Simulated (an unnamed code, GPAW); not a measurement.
# Energy-loss spectra of VSeS (model structure) at finite momentum

What would EELS show for VSeS (model structure) at finite q? The cell was made here by substitution or stacking, whether or not such a phase is known. The cell is first relaxed with the unnamed code.

Calculated with GPAW 26.7.0; DFT, revPBE, plane-wave PAW (GPAW data sets), scalar-relativistic, RPA, finite momentum transfer.

## Step 1: Starting point

The cell holds 3 atoms: 1 Se, 1 V and 1 S. Its edges and angles: a = 3.300 Å, b = 3.300 Å, c = 29.972 Å, α = 90.0°, β = 90.0°, γ = 120.0°. All Ta replaced by V in a single layer of TaSeS. Vacuum lies along c. The height across the vacuum is the one that the program set for its solve, not the one typed.

## Step 2: Relaxation

Spectra hang on bond lengths, so the cell is first brought to its minimum.

This step: DFT, revPBE, plane-wave PAW, default files, scalar-relativistic, relaxation (unnamed code).

input.yaml

```yaml
crystal:
  lattice:
    - [3.3003406427, 0.0, 0.0]
    - [-1.6501703213, 2.8581788377, 0.0]
    - [0.0, 0.0, 19.21013172]
  atoms:
    - { symbol: Se, position: [0.6666666667, 0.3333333333, 0.58031673] }
    - { symbol: V, position: [0.0, 0.0, 0.49490946], spin: 2.0 }
    - { symbol: S, position: [0.3333333333, 0.6666666667, 0.41968327] }
  periodic: [true, true, false]
magnetization:
  spin_polarized: true
kpoints:
  mp_grid: { grid: [8, 8, 1] }
scf:
  occupations: { method: fermi_dirac, width: 0.05 }
hamiltonian:
  xc: revpbe
output:
  forces: true
  stress: true
relax:
  f_tol: 0.02
  max_steps: 50
  cell: {}
```

Launch:

```bash
> dft run input.yaml --threads 1 --pin off --max-ram 4096MiB --backend cpu --events-out ev --progress --plain --runs-dir out
```

Numbers of over 12 decimals in the logs are rounded to 6 here.

What it wrote:

```text
[...]
F+E_penalty+E_count = -9295.88514104 eV   max|allowed force component| = 5.238e-3 eV/Å   (the final SCF, on the basis selected at the relaxed cell)
  cell:  # Å, volume = 284.0284 Å³
    - [3.307964, -2.893424706935086e-11, 0]
    - [-1.653982, 2.864781, 0]
    - [0, 0, 29.971580]
  atoms:
    - { symbol: Se, position: [0.666667, 0.333333, 0.371345] }
    - { symbol: V, position: [0, 0, 0.316585] }
    - { symbol: S, position: [0.333333, 0.666667, 0.270225] }
[key lines of the parts left out:]
SCF converged after 11 iterations
Magnetization: 0.7406 μB (17.8703 up, 17.1297 down)
Free energy (F): -9295.885141 eV
Fermi energy:    -5.110950 eV
P = ½ c Tr σ = 0.0350 N/m
```

Wall time 86 s (1 thread of Arm Neoverse V1, shared host); peak memory 0.54 GiB.

With the open boundary the program solves in a cell lengthened to 30.0 Å along the normal; volumes below are of that cell.

Step by step:

```tsv
step	energy less that of the first step (eV)	largest force component (eV/Å)	volume (Å³)
1	0.0000	0.5175	282.72
2	-0.0120	0.1993	284.97
3	-0.0135	0.0622	284.10
4	-0.0136	0.0053	284.03
5*	-0.0137	0.0052	284.03
```

Relaxation steps marked * repeat the geometry before them on a plane-wave basis chosen anew for their cell, so energy and pressure can jump there.

The run keeps the 6 symmetry operations that it works with, so distortions that break them were not tested.

```tsv
cell as run	before	after	change
a (Å)	3.300	3.308	+0.2 %
b (Å)	3.300	3.308	+0.2 %
```

The atoms that moved most (Å, along periodic axes as changes of fractional coordinates times the final cell, across vacuum about the mean position):

```tsv
atom	dx	dy	dz	length
S3	0.000	0.000	0.037	0.037
V2	0.000	0.000	-0.019	0.019
Se1	0.000	0.000	-0.018	0.018
```

The relaxed structure:

```
Se V S
1.0
     3.30796    0.00000    0.00000
    -1.65398    2.86478    0.00000
     0.00000    0.00000   29.97158
Se V S
1 1 1
Direct
  0.66667 0.33333 0.37134
  0.00000 0.00000 0.31658
  0.33333 0.66667 0.27023
```

The relaxation ends with a largest force component of 0.0052 eV/Å.

## Step 3: Ground state

The self-consistent density comes first; it also tells whether there is a gap, which decides the occupations and the need for a Drude term.

This step: DFT, revPBE, plane-wave PAW (GPAW data sets), scalar-relativistic, ground state (GPAW 26.7.0).

The cell differs from the one that the last finished run ended in (c 29.972 → 19.210 Å).

gs.py

```python
from ase import Atoms
from ase.dft.bandgap import bandgap
from gpaw import GPAW, PW, FermiDirac

atoms = Atoms(['Se', 'V', 'S'],
              cell=[[3.307964083921, -0.000000000029, 0.000000000000],
                    [-1.653982041935, 2.864780931496, 0.000000000000],
                    [0.000000000000, 0.000000000000, 19.210131720000]],
              scaled_positions=[[0.666666666667, 0.333333333333, 0.578883150000],
                                [1.000000000000, 0.000000000000, 0.493447228200],
                                [0.333333333333, 0.666666666667, 0.421116850000]],
              pbc=[True, True, False])
atoms.set_initial_magnetic_moments([0.0, 2.0, 0.0])
atoms.calc = GPAW(mode=PW(450), xc='revPBE', kpts={'size': (8, 8, 1), 'gamma': True},
                  occupations=FermiDirac(0.05), maxiter=150, txt='gs.txt')
print('energy (eV)', atoms.get_potential_energy())
print('Fermi level (eV)', atoms.calc.get_fermi_level())
print('valence electrons', atoms.calc.get_number_of_electrons())
print('gap (eV)', bandgap(atoms.calc, output=None)[0])
print('direct gap (eV)', bandgap(atoms.calc, direct=True, output=None)[0])
print('moments', atoms.get_magnetic_moments().round(3).tolist())
atoms.calc.write('gs.gpw')
```

Launch:

```bash
> OMP_NUM_THREADS=1 python gs.py
```

What it wrote:

```text
__  _  _
 | _ |_)|_||  |
 |__||  | ||/\| - 26.7.0

Versions:
  Python: 3.12.14
  ASE:    3.29.0
  Numpy:  2.5.5
  Scipy:  1.18.1
  Libxc:  7.0.0

Input parameters:
  mode=PW(ecut=450.000000),
  kpts=MonkhorstPack(size=(8, 8, 1), gamma=True),
  maxiter=150,
  occupations=Occupations(name='fermi-dirac', width=0.05, fixmagmom=False),
  xc=XC(name='revPBE')

Diagonalizing LCAO Hamiltonian
Converting LCAO to pw mode

[...]
|         18 |         3.455 |     0.000 |         3.480 |     0.000 |
|        ... |               |           |               |           |
|         20 |         5.076 |     0.000 |         5.150 |     0.000 |

No gap
No difference between direct/indirect transitions
vacuum-level: 3.730  # V

--- standard output ---
energy (eV) -17.488670
Fermi level (eV) -1.393592
valence electrons 25.0
gap (eV) 0.0
direct gap (eV) 0.0
moments [-0.057, 0.767, -0.026]
[key lines of the parts left out:]
Converged in 15 steps
Free energy:     -17.492920
dipole moment: (-3.436238, -7.241128, 0.035565)  # |e|*Ang
```

Read-outs, printed or worked out from the files:

| Property | Result |
| --- | --- |
| energy | -17.49 eV |
| Fermi energy | -1.394 eV |
| electrons | 25 |
| site moments | -0.057, 0.767, -0.026 μB |

There are states at the Fermi level within the smearing, so the occupations stay smeared.

## Step 4: Bands for the response

At the fixed density, many empty bands are solved on the mesh of the response, since the spectrum sums over them.

This step: DFT, revPBE, plane-wave PAW (GPAW data sets), scalar-relativistic, bands at fixed density (GPAW 26.7.0).

nscf.py

```python
from ase.dft.bandgap import bandgap
from gpaw import GPAW, FermiDirac

calc = GPAW('gs.gpw').fixed_density(kpts={'size': (28, 28, 1), 'gamma': True}, nbands=53, convergence={'bands': 47},
                                    occupations=FermiDirac(0.05), txt='nscf.txt')
print('gap (eV)', bandgap(calc, output=None)[0])
print('direct gap (eV)', bandgap(calc, direct=True, output=None)[0])
print('top band over the Fermi level (eV)', min(calc.get_eigenvalues(kpt=k)[46] for k in range(len(calc.get_ibz_k_points()))) - calc.get_fermi_level())
calc.write('full.gpw', mode='all')
```

Launch:

```bash
> OMP_NUM_THREADS=1 python nscf.py
```

What it wrote:

```text
Diagonalizing LCAO Hamiltonian
Converting LCAO to pw mode
convergence criteria:
- Maximum integral of absolute [eigenst]ate change: 4e-08 eV^2 / valence electron
maximum number of iterations: 150

SCF iterations
|iter     |      energy | eigst |  dens |  magmom |
|iter:   1||             | +3.45 |       |  +0.7505|
|iter:   2||             | +2.21 |       |  +0.7505|
|iter:   3||             | +1.47 |       |  +0.7505|
[...]
|iter:  14||             | -6.80 |       |  +0.7505|
|iter:  15||             | -7.23 |       |  +0.7505|
|iter:  16||             | -7.59c|       |  +0.7505|
SCF steps: 16
  __  _  _
 | _ |_)|_||  |
 |__||  | ||/\| - 26.7.0

Versions:
  Python: 3.12.14
  ASE:    3.29.0
  Numpy:  2.5.5
  Scipy:  1.18.1
  Libxc:  7.0.0

Input parameters:
  mode=PW(ecut=450.000000),
  convergence={'bands': 47},
  gpts=array([18, 18, 96]),
  kpts=MonkhorstPack(size=(28, 28, 1), gamma=True),
  maxiter=150,
  nbands=53,
  occupations=Occupations(name='fermi-dirac', width=0.05, fixmagmom=False),
  parallel={},
  xc=XC(name='revPBE')

--- standard output ---
gap (eV) 0.0
direct gap (eV) 0.0
top band over the Fermi level (eV) 17.505842
```

## Step 5: Loss at finite momentum

The inverse dielectric function at finite momentum is what electrons and inelastic X-rays measure.

This step: DFT, revPBE, plane-wave PAW (GPAW data sets), scalar-relativistic, RPA, finite momentum transfer (GPAW 26.7.0).

eels.py

```python
import numpy as np
from gpaw.response.df import DielectricFunction

df = DielectricFunction('full.gpw', frequencies={'type': 'nonlinear', 'domega0': 0.03, 'omega2': 8},
                        ecut=30,
                        eta=0.05,
                        nbands=47,
                        truncation='2D',
                        txt='df.txt')
for i, q_c in enumerate([[0.0357142857, 0.0000000000, 0.0000000000], [0.1071428571, 0.0000000000, 0.0000000000], [0.2142857143, 0.0000000000, 0.0000000000], [0.3571428571, 0.0000000000, 0.0000000000], [0.5000000000, 0.0000000000, 0.0000000000]]):
    df.get_eels_spectrum(xc='RPA', q_c=np.array(q_c), filename=f'eels_{i}.csv')
```

Launch:

```bash
> OMP_NUM_THREADS=1 python eels.py
```

What it wrote:

```text
Using integrator: PointIntegrator
NonLinearFrequencyDescriptor(from 0.000 to 88.070 eV, 529 points)
Nonperiodic BCs:  [False False  True]
Using integrator: PointIntegrator
NonLinearFrequencyDescriptor(from 0.000 to 88.070 eV, 529 points)
Nonperiodic BCs:  [False False  True]
Using integrator: PointIntegrator

Calculating chi0 body with:
    Ground state adapter containing:
    Number of spins: 2
    Number of kpoints: 784
    Number of irreducible kpoints: 80
    Number of completely occupied states: 10
    Number of partially occupied states: 15

    Linear response parametrization:
    q_c: [0.0357142857, 0.0, 0.0]
    Number of frequency points: 529
    Planewave cutoff: 30.0
    Number of bands: 47
    Number of planewaves: 83
    Broadening (eta): 0.05

Integrating chi0 body.

Symmetries of q_c:
    Direct symmetries (Uq -> q): 2
    Indirect symmetries (TUq -> q): 0
In total 2 allowed symmetries.

406 groups of equivalent kpoints. 48.214286% reduction.

Integral kind: spectral function
```

Numbers from this step:

```
centre of weight of the strongest loss peak in the window : 5.833 eV
```

The loss function −Im 1/ε(q,E) has structure finer than the step of the table below, so its rows give means over 0.5 eV, whole bins alone (the curve runs from 0 to 17.5 eV). Peaks (eV: height): q = 0.08 Å⁻¹ 1.66: 0.743, 5.77: 2.36, 11.25: 1.57; q = 0.23 Å⁻¹ 6.71: 0.743, 14.68: 0.851; q = 0.47 Å⁻¹ 7.67: 0.388; q = 0.78 Å⁻¹ 6.66: 0.148, 8.09: 0.317, 17.17: 0.357.

The momentum lies along (0.87, 0.50, 0.00); shown as far as the bands summed reach, 17 eV; for a sheet the height is as the program scales it. Table of loss function −Im 1/ε(q,E) by energy loss; means over each step:

```tsv
energy loss (eV)	q = 0.08 Å⁻¹	q = 0.23 Å⁻¹	q = 0.47 Å⁻¹	q = 0.78 Å⁻¹
0.5	0.161	0.0218	0.00469	0.00201
1.0	0.185	0.0364	0.0155	0.00685
1.5	0.471	0.0684	0.0344	0.0146
2.0	0.662	0.127	0.0361	0.0215
2.5	0.560	0.141	0.0559	0.0279
3.0	0.571	0.139	0.0617	0.0372
3.5	0.480	0.136	0.0682	0.0408
4.0	0.606	0.120	0.0597	0.0416
4.5	0.829	0.168	0.0680	0.0453
5.0	1.04	0.222	0.109	0.0608
5.5	1.68	0.289	0.128	0.0782
6.0	1.84	0.529	0.188	0.101
6.5	1.28	0.618	0.251	0.130
7.0	0.684	0.576	0.250	0.117
7.5	0.617	0.362	0.343	0.134
8.0	0.609	0.352	0.273	0.280
8.5	0.610	0.283	0.175	0.189
9.0	0.710	0.272	0.165	0.106
9.5	0.887	0.284	0.153	0.115
10.0	0.925	0.350	0.155	0.114
10.5	1.12	0.369	0.161	0.113
11.0	1.43	0.487	0.201	0.120
11.5	1.31	0.623	0.243	0.128
12.0	1.16	0.667	0.292	0.130
12.5	0.886	0.695	0.295	0.134
13.0	0.973	0.675	0.309	0.156
13.5	0.947	0.723	0.344	0.174
14.0	0.849	0.756	0.382	0.180
14.5	0.802	0.814	0.418	0.191
15.0	0.660	0.785	0.411	0.223
15.5	0.629	0.792	0.468	0.244
16.0	0.538	0.766	0.512	0.278
16.5	0.512	0.695	0.504	0.298
17.0	0.491	0.710	0.539	0.339
```

## Step 6: Outcome

```json
{
 "centre of weight of the strongest loss peak in the window (loss at finite momentum, q = 0.08 per Å)": "5.83 eV"
}
```

In words: At q = 0.08 Å⁻¹ the loss function has distinct maxima near 1.7 eV, 5.8 eV, 11.2 eV and 13.2 eV. Heights and fine structure depend on the k-mesh and the broadening typed. The window ends at 17 eV, and stronger loss can lie above it. 

[Machine, clock and banner lines and Python warnings are left out of the logs.]

[Logs are printed without paths, hosts, clocks, repeated set-up lines and the standing remarks that a program may print on its own settings, such as how far it seeks lower states.]

[Hosts, paths, dates, database ids (printed as entryN), source tags and the programs' standing remarks are cut or masked in the printed files.]
